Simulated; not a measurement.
## CsSnBr3 (Pm-3m): a many-body input that goes wrong, and its mend

What is wrong with this input for CsSnBr3 (Pm-3m)?

Program: an electronic-structure code. Level of theory: G0W0 on PBE, plane waves, PAW. Results are calculated unless marked as measured.

## (1) The starting structure

It takes space group Pm-3m (No. 221, cubic). The conventional cell has a = 5.839 Å, b = 5.839 Å, c = 5.839 Å, α = 90.00°, β = 90.00°, γ = 90.00°. Nearest to Cs lie 12 Br at 4.13 Å. Nearest to Sn lie 6 Br at 2.92 Å. Br has 2 Sn at 2.92 Å and 4 Cs at 4.13 Å nearest. Farther neighbours and most contacts between anions are not listed.

The cell and positions are those that the Materials Project relaxed with its own functionals (PBE, PBE+U or r2SCAN), kept fixed. Spin-orbit coupling is left out unless a step names it. The default PAW set here is soft_2. Its files were made with PBE.

## (2) First try

input.yaml

```yaml
crystal:
  lattice:
    - [5.83900561, 0.0, 0.0]
    - [0.0, 5.83900561, 0.0]
    - [0.0, 0.0, 5.83900561]
  atoms:
    - { symbol: Cs, position: [0.0, 0.0, 0.0] }
    - { symbol: Sn, position: [0.5, 0.5, 0.5] }
    - { symbol: Br, position: [0.5, 0.0, 0.5] }
    - { symbol: Br, position: [0.5, 0.5, 0.0] }
    - { symbol: Br, position: [0.0, 0.5, 0.5] }
kpoints:
  mp_grid: { grid: [2, 2, 2] }
hamiltonian:
  xc: pbe
scf:
  occupations: { method: fixed }
gw:
  n_empty_bands: 2
  ecut_chi: 80
  qp_bands: [v2, c2]
  qp_kpoints: band_edges
  screening: { model: contour_deformation }
```

Command:

```console
> dft run input.yaml --threads 3 --pin off --max-ram 92160MiB --backend cuda --events-out ev --progress --plain --runs-dir out --devices 1 --max-vram 13GiB  # rebuilt from the run's record
```

Numbers of over 12 decimals in the logs are rounded to 6 here.

Log:

```text
GPUs: using 1 of 1 available (devices: 1).
Engine: dft, x86_64-unknown-linux-gnu
Pseudopotentials: kind: paw
Pseudopotential: Cs, paw, valence charge 9, recommended cutoff 420 eV (normal), Cs.paw
Pseudopotential: Sn, paw, valence charge 14, recommended cutoff 420 eV (normal), Sn.paw
Pseudopotential: Br, paw, valence charge 7, recommended cutoff 420 eV (normal), Br.paw
Functional definition: PBE
  parameter kappa = 0.804
  parameter beta = 0.066725
  exchange = pbe_x(kappa = kappa, mu = beta*pi^2/3)
  correlation = pbe_c(beta = beta)
concurrent solve slots: 2 of 3 are kept, ahead of what memory takes: no pass of the eigensolver takes more rounds on 2
device memory: the entry about to start is reckoned to put 1.3 GiB on a device that reports 48.4 GiB free (of which the cap on the GPU budget leaves the run 13.0 GiB)
GPU FFT provider: cuFFT
GPU libraries: cuBLAS 13.8.2, cuFFT 12.4.0, cuSOLVER 12.3.4
Crystal: 5 atoms, lattice volume = 199.075 Å³
Basis set: ecut = 420 eV, 3887 PW (Γ)
Bands: 27, of which v1, the nominal top of the filled ones, is band 22 counted from 1 (21 counted from 0)
Symmetry: 48 space group operations
Space group: Pm-3m (ITA 221), of the structure as read, at distance tolerance 5.8e-5 Å
k-points: 4 of 8
Non-local potential: Cs, projectors of the file, l = 0: 3, l = 1: 2, l = 2: 2, l = 3: 2
Non-local potential: Sn, projectors of the file, l = 0: 2, l = 1: 2, l = 2: 2, l = 3: 2
Non-local potential: Br, projectors of the file, l = 0: 2, l = 1: 2, l = 2: 2
PAW form: soft (Blöchl's): semilocal exchange-correlation on the pseudo side does not see the compensation charge
PAW one-centre angular grid: Cs, 194 points (default); XC on 64 Gauss nodes
PAW one-centre angular grid: Sn, 590 points (default); XC on 64 Gauss nodes
PAW one-centre angular grid: Br, 110 points (default); XC on 64 Gauss nodes
Initial density: superposition of atomic densities (neutral atoms: chi_scale 0, normalization atom), corrected by the library's trained network
Initial wavefunctions: pseudopotential atomic-orbital guess
GPU buffer pool allocated for 64000 grid points (all kernels)
GPU transforms: local potential and band sums: pruned to the plane-wave sphere, on 40×40×40
Functional: x = pbe(κ = 0.804, μ = 0.219515), c = pbe(β = 0.066725)
SCF iter   1: F=—  HF=-20049.931921 eV  |F-HF|=—  |Δ(HF+E_count)|=         —  Δρ=5.43e-3  dr2=8.54e-2  ethr=1.77e-3  ⟨swp⟩=5.8  Hψ=455  notcnv=0  defer=10
preconditioner: auto → Resta (q_TF=auto, 2.121 Å⁻¹)  ε∞=3.7  [insulator: Δε(μ)=0.518 eV  Ē_g=8.169 eV  n_scr=26 (ndim 8)  ℏωp=13.4 eV  f_vac=0.047  ε∞_Penn≈3.7]
SCF iter   2: F=—  HF=-20049.912298 eV  |F-HF|=—  |Δ(HF+E_count)|=   1.96e-2  Δρ=2.66e-3  dr2=2.01e-2  ethr=1.94e-4  ⟨swp⟩=2.0  Hψ=159  notcnv=0  defer=10
SCF iter   3: F=—  HF=-20049.907454 eV  |F-HF|=—  |Δ(HF+E_count)|=   4.84e-3  Δρ=4.48e-4  dr2=1.02e-3  ethr=4.57e-5  ⟨swp⟩=2.8  Hψ=156  notcnv=0  defer=10
SCF iter   4: F=—  HF=-20049.907329 eV  |F-HF|=—  |Δ(HF+E_count)|=   1.25e-4  Δρ=9.69e-5  dr2=5.08e-5  ethr=2.33e-6  ⟨swp⟩=2.5  Hψ=176  notcnv=0  defer=10
SCF iter   5: F=—  HF=-20049.907330 eV  |F-HF|=—  |Δ(HF+E_count)|=   6.00e-7  Δρ=4.68e-5  dr2=5.92e-6  ethr=1.15e-7  ⟨swp⟩=2.2  Hψ=196  notcnv=0  defer=10
SCF iter   6: F=—  HF=-20049.907328 eV  |F-HF|=—  |Δ(HF+E_count)|=   1.12e-6  Δρ=1.22e-5  dr2=4.50e-7  ethr=1.35e-8  ⟨swp⟩=2.0  Hψ=186  notcnv=0  defer=10
SCF iter   7: F=-20049.907329 eV  HF=-20049.907329 eV  |F-HF|=2.61e-8  |Δ(HF+E_count)|=   4.06e-7  Δρ=2.61e-6  dr2=1.74e-8  ethr=2.27e-10  ⟨swp⟩=11.2  Hψ=482  notcnv=0
SCF 1 converged in 7 iterations: F = -20049.907329 eV  dr2 = 1.74e-8
[...]
concurrent solve slots: 2 of 3 are kept, ahead of what memory takes: no pass of the eigensolver takes more rounds on 2
device memory: the entry about to start is reckoned to put 1.6 GiB on a device that reports 48.9 GiB free (of which the cap on the GPU budget leaves the run 13.0 GiB)
NSCF: frozen V_eff on 4 k-points
[...]
concurrent solve slots: 2 of 3 are kept, ahead of what memory takes: no pass of the eigensolver takes more rounds on 2
device memory: the entry about to start is reckoned to put 1.1 GiB on a device that reports 49.0 GiB free (of which the cap on the GPU budget leaves the run 13.0 GiB)
NSCF: frozen V_eff on 4 k-points
SCF converged after 7 iterations
Free energy (F): -20049.907329 eV
Harris-Foulkes:  -20049.907329 eV  (|F-HF|=2.61e-8)
Internal energy: -20049.907329 eV  (E = F + TS)
E sigma→0 (E₀):  -20049.907329 eV
Fermi energy:    4.531513 eV
--- Per-component energies (eV) ---
  E_band       = -288.235919
  E_kinetic    = 729.044218
  E_local      = -2535.693294  (includes V_loc(G=0)·N_el)
  E_nonlocal   = 207.768850
  E_hartree    = 1123.175727
  E_xc         = -1352.980868
  E_vxc        = -535.580785  (∫ρ·V_xc dr)
  E_paw        = -15936.412185  (= ΣΔE_a)
  E_vpaw       = -400.126522  (= ΣTr[D̂ρ^β])
  E_aug_tail   = -0.000002  (compensation charges beyond the density's cutoff)
  E_ewald      = -2284.809775
  E_smearing   = -0.000000  (= −TS)
  E_closure    = 0.000000  (closes the sum)
  Σ components = -20049.907329   (vs F -20049.907329, Δ=0.00e0)
--- Band table (eV) ---
  k-point 0: bands = [... 18 lower, 1.6064, 1.7387, 1.7387, 1.7387, 6.8117, 7.8553, 7.8553, 8.4846, ... 1 higher]
  k-point 1: bands = [... 18 lower, 1.4704, 1.6205, 1.6205, 2.5727, 5.9526, 8.2552, 8.8638, 8.8638, ... 1 higher]
  k-point 2: bands = [... 18 lower, 1.3463, 1.3463, 2.0969, 3.5726, 5.4995, 5.4995, 8.4477, 8.9583, ... 1 higher]
  k-point 3: bands = [... 18 lower, 2.1095, 2.1095, 2.1095, 4.5315, 4.9726, 4.9726, 4.9726, 8.2901, ... 1 higher]
```

Wall time 6 s (1 × NVIDIA H100 80GB HBM3 (shared by 6 runs) with 3 threads of AMD EPYC 7R13 (Zen 3), shared host); peak memory 0.94 GiB.

**What went wrong?**

The self-consistent loop converged; the step after it was not made. The program's words: G₀W₀ refused: the quasiparticle rows reach c2, inside the degenerate multiplet of c1 to c3 at k-index 3, which gw.n_empty_bands = 2 cuts: a row's own level would stand in its own sum at a weight under one; raise gw.n_empty_bands to 3 or more, or end gw.qp_bands at v1 or below

The fault: two empty bands. The screening and the self-energy are sums over empty states, and two bands hold almost none of them; where the cut also splits a degenerate level, the program refuses for that.

## (3) A better input

G0W0 replaces the xc potential by the self-energy, built once from these orbitals. Only a window of levels is corrected, while the sums run over the empty bands that the input names.

input.yaml, as its differences from that of step 2:

```diff
@@ -18,4 +18,4 @@
 gw:
-  n_empty_bands: 2
-  ecut_chi: 80
+  n_empty_bands: 507
+  ecut_chi: 108
   qp_bands: [v2, c2]
```

Log:

```text
GPUs: using 1 of 1 available (devices: 1).
[...]
GPU FFT provider: cuFFT
GPU libraries: cuBLAS 13.8.2, cuFFT 12.4.0, cuSOLVER 12.3.4
Crystal: 5 atoms, lattice volume = 199.075 Å³
Basis set: ecut = 420 eV, 3887 PW (Γ)
Bands: 27, of which v1, the nominal top of the filled ones, is band 22 counted from 1 (21 counted from 0)
Symmetry: 48 space group operations
[...]
k-points: 4 of 8
[...]
GPU buffer pool allocated for 64000 grid points (all kernels)
[...]
SCF iter   1: F=—  HF=-20049.931921 eV  |F-HF|=—  |Δ(HF+E_count)|=         —  Δρ=5.43e-3  dr2=8.54e-2  ethr=1.77e-3  ⟨swp⟩=5.8  Hψ=455  notcnv=0  defer=10
[...]
SCF iter   7: F=-20049.907329 eV  HF=-20049.907329 eV  |F-HF|=2.61e-8  |Δ(HF+E_count)|=   4.06e-7  Δρ=2.61e-6  dr2=1.74e-8  ethr=2.27e-10  ⟨swp⟩=11.2  Hψ=482  notcnv=0
SCF 1 converged in 7 iterations: F = -20049.907329 eV  dr2 = 1.74e-8
[...]
0    21      1.7387   -19.2961     3.0638   -15.4435  0.7055     0.9094     0.9499  root
     0    22      1.7387   -19.2961     3.0638   -15.4435  0.7055     0.9094     0.9499  root
     0    23      6.8117    -3.6852    -3.6939    -7.2850  0.7771     6.7179     6.7176  root
     0    24      7.8553    -3.3913    -3.6829    -7.0871  0.7761     7.8683     7.8682  root
     1    21      1.6205   -18.9934     3.1161   -15.0625  0.7037     0.7600     0.8057  root
     1    22      2.5727   -19.1947     2.1517   -16.4457  0.7171     1.9557     1.9754  root
     1    23      5.9526    -8.5957    -4.0851   -12.9044  0.7334     6.1784     6.1761  root
     1    24      8.2552    -4.6934    -3.8005    -8.5579  0.7681     8.3194     8.3192  root
[...]
3    21      2.1095   -19.6317     3.0390   -15.7897  0.7099     1.2643     1.3065  root
     3    22      4.5315   -19.0362     1.2678   -17.3135  0.7318     4.0677     4.0765  root
     3    23      4.9726    -7.5022    -3.8901   -11.5379  0.7450     5.1190     5.1182  root
     3    24      4.9726    -7.5022    -3.8901   -11.5379  0.7450     5.1190     5.1182  root
[key lines of the parts left out:]
SCF converged after 7 iterations
Free energy (F): -20049.907329 eV
Fermi energy:    4.531513 eV
```

Elapsed: 8.7 s, on 1 × NVIDIA H100 80GB HBM3 (shared by 6 runs) with 3 threads; peak memory 1.5 GiB; 12 s of CPU time.

Numbers from this step:

- bands summed: 529
- RPA ε∞ on this mesh (eigenvalues): 160.2, 160.2, 160.2
- plane waves in the screening matrix: 485
- q-points in the mesh: 8
- G0W0 gap on the mesh: 1.042 eV
- k of the valence top: -0.5, -0.5, -0.5
- k of the conduction bottom: -0.5, -0.5, -0.5
- starting gap on the mesh: 0.4411 eV
- Z at the valence top: 0.7318
- Z at the conduction bottom: 0.7450
- least direct G0W0 gap on the computed points: 1.042 eV

The gap on the mesh goes from 0.44 eV to 1.04 eV, a correction of +0.60 eV. Between the two edge states, bare exchange in place of the xc potential would open the gap by 5.76 eV, and correlation takes back 5.16 eV.

## (4) Outcome

| Item | Value |
| --- | --- |
| first try | the many-body step was refused after 6 s |
| better run | G0W0 gap on the mesh 1.04 eV (2×2×2 mesh, 507 empty bands, screening to 108 eV) |

In words: The second run differs in: empty bands and screening cutoff (eV). Bands and cutoff are finite, so the gap is not at the basis limit. The miss can reach some tenths of an eV and take either sign; the mesh is an error of its own. The 2×2×2 mesh is coarse for this cell (its supercell is 12 Å along the shortest edge). The RPA ε∞ on it, from the PBE start, is 160.25; such meshes misread the long-range screening, most where the gap is narrow. This is the ideal cubic cell; many perovskites, halides above all, are cubic only on average, and local tilts or off-centring can widen the gap. On this mesh the RPA ε∞ passes 90, more than nearly any semiconductor shows; a coarse mesh does this where one point with a narrow direct gap carries much weight. The screening is then too strong, and the G0W0 gap should not be taken as the material's. The many-body steps are scalar-relativistic: spin-orbit coupling is not in them.

[Paths, hosts, dates, memory and timing lines, banners, echoed tables and standing remarks are left out of the program output.]

[Logs are printed without paths, hosts, clocks, repeated set-up lines and the standing remarks that a program may print on its own settings, such as how far it seeks lower states.]

[Runs of the session that timed out or met a known fault of the program may be left out.]

[Cells called generated may have been cut or substituted from an entry of the Crystallography Open Database or the Materials Project.]

[Hosts, paths, dates, database ids (printed as entryN), source tags and the programs' standing remarks are cut or masked in the printed files.]
